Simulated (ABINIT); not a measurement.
# Beyond one shot: SnS2 (Berndtite-2T), part 2 of 3

Aim: iterate the self-energy on SnS2 (Berndtite-2T) and follow the gap from cycle to cycle.

ABINIT 10.8.3; LDA and many-body steps on it, plane waves. Known limits of the many-body steps: not at the basis limit; no spin-orbit coupling; coarse k mesh.

So far. Step 5 (evGW0, cycle 1): Against G0W0 in ABINIT (3×3×2 mesh, 220 bands, screening to 179.6 eV, Godby-Needs plasmon pole), the gap moves by +0.256 eV. This first cycle still uses the starting levels; it takes the full correction, at all points of the mesh, and its linearised value is 2.805 eV, which differs from the one-shot value, so the two runs differ in points or set-up as well. Step 6 (evGW0, cycle 2): Against the cycle before, the gap moves by −0.202 eV.

The database entry behind the starting cell differs from later determinations by our own check (c about 0.5 % short), so it need not match the best structure at ambient conditions.

## (7) evGW0, cycle 3

Level of this step: evGW0 on LDA, plane waves, norm-conserving pseudopotentials (ABINIT).

Contents of run.abi:

```
acell 3*1.0 Angstrom
rprim 
  3.639000000016 -0.000000000004 0.000000000000
  -1.819500000005 3.151466444388 0.000000000000
  0.000000000000 0.000000000000 5.868000000000
ntypat 2
znucl 50 16
natom 3
typat 1 2 2
xred 
  0.000000000000 0.000000000000 0.000000000000
  0.333333333333 0.666666666667 0.250000000000
  0.666666666667 0.333333333333 0.750000000000
pp_dirpath "pseudos"
pseudos "Sn.upf, S.upf"
ecut 38
ngkpt 3 3 2
nshiftk 1
shiftk 0 0 0
kptopt 1
chksymbreak 0
istwfk *1
occopt 1
irdwfk 1
optdriver 4
nband 220
gwcalctyp 10
ecutsigx 38
symsigma 1
nkptgw 6
kptgw 
  0.0000000000 0.0000000000 0.0000000000
  0.3333333333 0.0000000000 0.0000000000
  0.3333333333 0.3333333333 0.0000000000
  0.0000000000 0.0000000000 0.5000000000
  0.3333333333 0.0000000000 0.5000000000
  0.3333333333 0.3333333333 0.5000000000
bdgw 
  12 21
  12 21
  12 21
  12 21
  12 21
  12 21
ecuteps 6.6
irdscr 1
ppmodel 1
irdqps 1
indata_prefix "in"
outdata_prefix "out"
tmpdata_prefix "tmp"
```

Run with:

```
$ OMP_NUM_THREADS=1 mpirun -n 4 abinit run.abi > log
```

Log:

```text
.Version 10.8.3 of ABINIT. v10.8.2 released Aug 2026.

 Symmetries : space group P-3 m 1 (#164); Bravais hP (primitive hexag.)
[... echo of the input left out ...]
== DATASET  1 ==================================================================
-   mpi_nproc: 4, omp_nthreads: 1 (-1 if OMP is not activated)

--- !DatasetInfo
iteration_state: {dtset: 1, }
dimensions: {natom: 3, nkpt: 6, mband: 220, nsppol: 1, nspinor: 1, nspden: 1, mpw: 5155, }
cutoff_energies: {ecut:  38.0, pawecutdg:  -1.0, }
[...]
.  kptgw no:  4; Maximum DeltaE = (  -0.009   0.000) for band index:  7
.  kptgw no:  5; Maximum DeltaE = (   0.020  -0.000) for band index:  1
.  kptgw no:  6; Maximum DeltaE = (   0.010  -0.001) for band index:  1

== END DATASET(S) ==============================================================
================================================================================

 -outvars: echo values of variables after computation  --------
           etotal      0.0000000000E+00
            nband         220
             nkpt           6
          spgroup         164
 [... the other variables as echoed above ...]

 Calculation completed.
```

Run time: 2.6 min. Hardware: 4 MPI ranks of Arm Neoverse V2, shared host; peak memory 1.3 GiB.

This step gave:

| Property | Result |
| --- | --- |
| quasiparticle gap on the mesh | 2.938 eV |
| gap of the density functional on the mesh | 1.718 eV |
| k of the valence top | 0, 0, 0 |
| k of the conduction bottom | 0.3333, 0, 0.5 |
| least direct quasiparticle gap on the computed points | 2.999 eV |

Against the cycle before, the gap moves by +0.029 eV.

## (8) evGW0, cycle 4

run.abi is that of step 7.

Log:

```text
.Version 10.8.3 of ABINIT. v10.8.2 released Aug 2026.

 Symmetries : space group P-3 m 1 (#164); Bravais hP (primitive hexag.)
[... echo of the input left out ...]
== DATASET  1 ==================================================================
-   mpi_nproc: 4, omp_nthreads: 1 (-1 if OMP is not activated)

--- !DatasetInfo
iteration_state: {dtset: 1, }
dimensions: {natom: 3, nkpt: 6, mband: 220, nsppol: 1, nspinor: 1, nspden: 1, mpw: 5155, }
cutoff_energies: {ecut:  38.0, pawecutdg:  -1.0, }
[...]
.  kptgw no:  4; Maximum DeltaE = (   0.001   0.000) for band index:  7
.  kptgw no:  5; Maximum DeltaE = (  -0.004  -0.000) for band index:  1
.  kptgw no:  6; Maximum DeltaE = (  -0.001  -0.001) for band index:  1

== END DATASET(S) ==============================================================
================================================================================

 -outvars: echo values of variables after computation  --------
           etotal      0.0000000000E+00
            nband         220
             nkpt           6
          spgroup         164
 [... the other variables as echoed above ...]

 Calculation completed.
```

The job ended after 2.6 min (4 MPI ranks; peak memory 1.3 GiB).

This step gave:

- quasiparticle gap on the mesh: 2.934 eV
- gap of the density functional on the mesh: 1.718 eV
- k of the valence top: 0, 0, 0
- k of the conduction bottom: 0.3333, 0, 0.5
- least direct quasiparticle gap on the computed points: 2.995 eV

Against the cycle before, the gap moves by −0.004 eV.

## (9) Screening, 3×3×2 mesh, 220 bands, screening to 179.6 eV

This step: RPA screening on LDA, plane waves, norm-conserving pseudopotentials.

Contents of run.abi:

```
acell 3*1.0 Angstrom
rprim 
  3.639000000016 -0.000000000004 0.000000000000
  -1.819500000005 3.151466444388 0.000000000000
  0.000000000000 0.000000000000 5.868000000000
ntypat 2
znucl 50 16
natom 3
typat 1 2 2
xred 
  0.000000000000 0.000000000000 0.000000000000
  0.333333333333 0.666666666667 0.250000000000
  0.666666666667 0.333333333333 0.750000000000
pp_dirpath "pseudos"
pseudos "Sn.upf, S.upf"
ecut 38
ngkpt 3 3 2
nshiftk 1
shiftk 0 0 0
kptopt 1
chksymbreak 0
istwfk *1
occopt 1
irdwfk 1
optdriver 3
nband 220
ecuteps 6.6
inclvkb 2
awtr 1
symchi 1
gwcalctyp 10
mbpt_sciss 1.212 eV
nqptdm 1
qptdm 
  0 0 0
indata_prefix "in"
outdata_prefix "out"
tmpdata_prefix "tmp"
```

Log:

```text
.Version 10.8.3 of ABINIT. v10.8.2 released Aug 2026.

 Symmetries : space group P-3 m 1 (#164); Bravais hP (primitive hexag.)
[... echo of the input left out ...]
== DATASET  1 ==================================================================
-   mpi_nproc: 4, omp_nthreads: 1 (-1 if OMP is not activated)

--- !DatasetInfo
iteration_state: {dtset: 1, }
dimensions: {natom: 3, nkpt: 6, mband: 220, nsppol: 1, nspinor: 1, nspden: 1, mpw: 5155, }
cutoff_energies: {ecut:  38.0, pawecutdg:  -1.0, }
electrons: {nelect:   3.40000000E+01, charge:   0.00000000E+00, occopt:   1.00000000E+00, tsmear:   1.00000000E-02, }

 SCREENING: Calculation of the susceptibility and dielectric matrices

 Based on a program developped by R.W. Godby, V. Olevano, G. Onida, and L. Reining.
 Incorporated in ABINIT by V. Olevano, G.-M. Rignanese, and M. Torrent.
.Using double precision arithmetic ; gwpc =  8

[... cell and pseudopotentials left out ...]
--------------------------------------------------------------------------------

 ==== K-mesh for the wavefunctions ====
 Number of points in the irreducible wedge :     6
[... list of points left out ...]
 Together with 12 symmetry operations and time-reversal symmetry
 yields    18 points in the full Brillouin Zone.

 ==== Q-mesh for the screening function ====
 Number of points in the irreducible wedge :     6
[... list of points left out ...]
 Together with 12 symmetry operations and time-reversal symmetry
 yields    18 points in the full Brillouin Zone.

 setmesh: FFT mesh size selected  =    24x   24x   45
          total number of points  =        25920

 vcoul_init : cutoff-mode = AUXILIARY_FUNCTION
 q-points for optical limit:   1
     1)      0.000010    0.000020    0.000030

 Dielectric matrix will be calculated only for some
 selected q points provided by the user through the input variables
 nqptdm and qptdm

- screening: taking advantage of time-reversal symmetry
- Maximum band index for partially occupied states nbvw = 17
- Remaining bands to be divided among processors   nbcw = 203
- Number of bands treated by each node ~50

 rdqps: reading QP wavefunctions of the previous step
        looking for file in_QPS
 file not found, 1st iteration initialized with KS eigenelements

 screening : performing a first self-consistency
 update of the energies in W by a scissor operator
 applying a scissor operator of [eV] :   1.212

 Number of electrons calculated from density =   34.0000; Expected =   34.0000
 average of density, n =  0.074868
 r_s =    1.4719
 omega_plasma =   26.3939 [eV]

 calculating chi0 at frequencies [eV] :
  1    0.000000E+00    0.000000E+00
  2    0.000000E+00    2.639395E+01

--------------------------------------------------------------------------------
  q-point number  1        q = ( 0.000000, 0.000000, 0.000000) [r.l.u.]
--------------------------------------------------------------------------------
[... chi0 elements left out ...]
 For q-point:  0.000010 0.000020 0.000030
  dielectric constant =   9.9836
  dielectric constant without local fields =  11.3562

  Average fulfillment of the sum rule on Im[epsilon] for q-point    1 :     80.73  [%]
[... wings left out ...]
== END DATASET(S) ==============================================================
================================================================================

 -outvars: echo values of variables after computation  --------
           etotal      0.0000000000E+00
            nband         220
             nkpt           6
          spgroup         164
 [... the other variables as echoed above ...]

 Calculation completed.
```

It took 15 s on 4 MPI ranks; peak memory 1.1 GiB; 60 s of CPU time.

This step gave:

| Quantity | Value |
| --- | --- |
| ε∞ with local fields, on this mesh, along the program's q direction | 9.984 |
| the same without local fields | 11.36 |
| plasma frequency | 26.39 eV |
| plane waves in the screening matrix | 373 |

This screening uses the functional's bands under a rigid shift, the mean opening of the cycle before.

## (10) Screening, 3×3×2 mesh, 220 bands, screening to 179.6 eV

This step: RPA screening on LDA from quasiparticle energies, plane waves, norm-conserving pseudopotentials.

Changes to run.abi since step 9:

```diff
@@ -30,7 +30,11 @@
 symchi 1
+irdqps 1
 gwcalctyp 10
-mbpt_sciss 1.212 eV
-nqptdm 1
+nqptdm 5
 qptdm 
-  0 0 0
+  0.3333333333 0.0000000000 0.0000000000
+  0.3333333333 0.3333333333 0.0000000000
+  0.0000000000 0.0000000000 0.5000000000
+  0.3333333333 0.0000000000 0.5000000000
+  0.3333333333 0.3333333333 0.5000000000
 indata_prefix "in"
```

Contents of mrgscr.stdin:

```
2
merged
q0_SCR
out_SCR
1
```

Run with:

```
$ OMP_NUM_THREADS=1 mpirun -n 4 abinit run.abi > log; mrgscr < mrgscr.stdin
```

Log:

```text
.Version 10.8.3 of ABINIT. v10.8.2 released Aug 2026.

 Symmetries : space group P-3 m 1 (#164); Bravais hP (primitive hexag.)
[... echo of the input left out ...]
== DATASET  1 ==================================================================
-   mpi_nproc: 4, omp_nthreads: 1 (-1 if OMP is not activated)

--- !DatasetInfo
iteration_state: {dtset: 1, }
dimensions: {natom: 3, nkpt: 6, mband: 220, nsppol: 1, nspinor: 1, nspden: 1, mpw: 5155, }
cutoff_energies: {ecut:  38.0, pawecutdg:  -1.0, }
[...]
q-point number  1        q = ( 0.333333, 0.000000, 0.000000) [r.l.u.]
--------------------------------------------------------------------------------
[... chi0 elements left out ...]
  Average fulfillment of the sum rule on Im[epsilon] for q-point    2 :     83.43  [%]

--------------------------------------------------------------------------------
  q-point number  2        q = ( 0.333333, 0.333333, 0.000000) [r.l.u.]
--------------------------------------------------------------------------------
[... chi0 elements left out ...]
  Average fulfillment of the sum rule on Im[epsilon] for q-point    3 :     81.14  [%]

 [... 3 further q-points ...]
```

Elapsed: 28 s, on 4 MPI ranks; peak memory 1.1 GiB; 1.9 min of CPU time.

Numbers from this step:

```
plasma frequency                    : 26.39 eV
plane waves in the screening matrix : 373
```

This screening reads the quasiparticle levels of the cycle before.

## (11) evGW, cycle 1

This step: evGW on LDA, plane waves, norm-conserving pseudopotentials.

Changes to run.abi since step 10:

```diff
@@ -24,12 +24,10 @@
 irdwfk 1
-optdriver 3
+optdriver 4
 nband 220
-ecuteps 6.6
-inclvkb 2
-awtr 1
-symchi 1
-irdqps 1
 gwcalctyp 10
-nqptdm 5
-qptdm 
+ecutsigx 38
+symsigma 1
+nkptgw 6
+kptgw 
+  0.0000000000 0.0000000000 0.0000000000
   0.3333333333 0.0000000000 0.0000000000
@@ -39,2 +37,13 @@
   0.3333333333 0.3333333333 0.5000000000
+bdgw 
+  12 21
+  12 21
+  12 21
+  12 21
+  12 21
+  12 21
+ecuteps 6.6
+irdscr 1
+ppmodel 1
+irdqps 1
 indata_prefix "in"
```

Run with:

```
$ OMP_NUM_THREADS=1 mpirun -n 4 abinit run.abi > log
```

Log:

```text
.Version 10.8.3 of ABINIT. v10.8.2 released Aug 2026.

 Symmetries : space group P-3 m 1 (#164); Bravais hP (primitive hexag.)
[... echo of the input left out ...]
== DATASET  1 ==================================================================
-   mpi_nproc: 4, omp_nthreads: 1 (-1 if OMP is not activated)

--- !DatasetInfo
iteration_state: {dtset: 1, }
dimensions: {natom: 3, nkpt: 6, mband: 220, nsppol: 1, nspinor: 1, nspden: 1, mpw: 5155, }
cutoff_energies: {ecut:  38.0, pawecutdg:  -1.0, }
[...]
.  kptgw no:  4; Maximum DeltaE = (   0.109  -0.000) for band index:  1
.  kptgw no:  5; Maximum DeltaE = (   0.137  -0.007) for band index:  1
.  kptgw no:  6; Maximum DeltaE = (  -0.133   0.012) for band index:  3

== END DATASET(S) ==============================================================
================================================================================

 -outvars: echo values of variables after computation  --------
           etotal      0.0000000000E+00
            nband         220
             nkpt           6
          spgroup         164
 [... the other variables as echoed above ...]

 Calculation completed.
```

Run time: 2.6 min. Hardware: 4 MPI ranks; peak memory 1.3 GiB.

Numbers from this step:

* quasiparticle gap on the mesh: 3.104 eV
* gap of the density functional on the mesh: 1.718 eV
* k of the valence top: 0, 0, 0
* k of the conduction bottom: 0.3333, 0, 0.5
* least direct quasiparticle gap on the computed points: 3.17 eV

Against G0W0 in ABINIT (3×3×2 mesh, 220 bands, screening to 179.6 eV, Godby-Needs plasmon pole), the gap moves by +0.249 eV.

## (12) Screening, 3×3×2 mesh, 220 bands, screening to 179.6 eV

This step: RPA screening on LDA, plane waves, norm-conserving pseudopotentials.

Contents of run.abi:

```
acell 3*1.0 Angstrom
rprim 
  3.639000000016 -0.000000000004 0.000000000000
  -1.819500000005 3.151466444388 0.000000000000
  0.000000000000 0.000000000000 5.868000000000
ntypat 2
znucl 50 16
natom 3
typat 1 2 2
xred 
  0.000000000000 0.000000000000 0.000000000000
  0.333333333333 0.666666666667 0.250000000000
  0.666666666667 0.333333333333 0.750000000000
pp_dirpath "pseudos"
pseudos "Sn.upf, S.upf"
ecut 38
ngkpt 3 3 2
nshiftk 1
shiftk 0 0 0
kptopt 1
chksymbreak 0
istwfk *1
occopt 1
irdwfk 1
optdriver 3
nband 220
ecuteps 6.6
inclvkb 2
awtr 1
symchi 1
gwcalctyp 10
mbpt_sciss 1.389 eV
nqptdm 1
qptdm 
  0 0 0
indata_prefix "in"
outdata_prefix "out"
tmpdata_prefix "tmp"
```

Log:

```text
.Version 10.8.3 of ABINIT. v10.8.2 released Aug 2026.

 Symmetries : space group P-3 m 1 (#164); Bravais hP (primitive hexag.)
[... echo of the input left out ...]
== DATASET  1 ==================================================================
-   mpi_nproc: 4, omp_nthreads: 1 (-1 if OMP is not activated)

--- !DatasetInfo
iteration_state: {dtset: 1, }
dimensions: {natom: 3, nkpt: 6, mband: 220, nsppol: 1, nspinor: 1, nspden: 1, mpw: 5155, }
cutoff_energies: {ecut:  38.0, pawecutdg:  -1.0, }
[...]
[... chi0 elements left out ...]
 For q-point:  0.000010 0.000020 0.000030
  dielectric constant =   9.6981
  dielectric constant without local fields =  11.0113

  Average fulfillment of the sum rule on Im[epsilon] for q-point    1 :     81.14  [%]
[... wings left out ...]
== END DATASET(S) ==============================================================
================================================================================

 -outvars: echo values of variables after computation  --------
           etotal      0.0000000000E+00
            nband         220
             nkpt           6
          spgroup         164
 [... the other variables as echoed above ...]

 Calculation completed.
```

Wall time 15 s (4 MPI ranks); peak memory 1.1 GiB; 60 s of CPU time.

This step gave:

| Item | Value |
| --- | --- |
| ε∞ with local fields, on this mesh, along the program's q direction | 9.698 |
| the same without local fields | 11.01 |
| plasma frequency | 26.39 eV |
| plane waves in the screening matrix | 373 |

This screening uses the functional's bands under a rigid shift, the mean opening of the cycle before.

[end of part 2 of 3]

[Paths, hosts, dates, memory and timing lines, banners, echoed tables and standing remarks are left out of the program output.]

[Logs are printed without paths, hosts, clocks, repeated set-up lines and the standing remarks that a program may print on its own settings, such as how far it seeks lower states.]

[Runs of the session that timed out or met a known fault of the program may be left out.]

[Hosts, paths, dates, database ids (printed as entryN), source tags and the programs' standing remarks are cut or masked in the printed files.]

[G0W0 gaps are taken among the corrected bands and points alone; a level outside them can change the order at an edge.]

[Where the unnamed code stands beside ABINIT at settings called matched, ABINIT's density can come from a denser mesh and the files from another edition; pairs whose starting gaps differed by over 0.03 eV were left out, so agreement reads better than it is.]
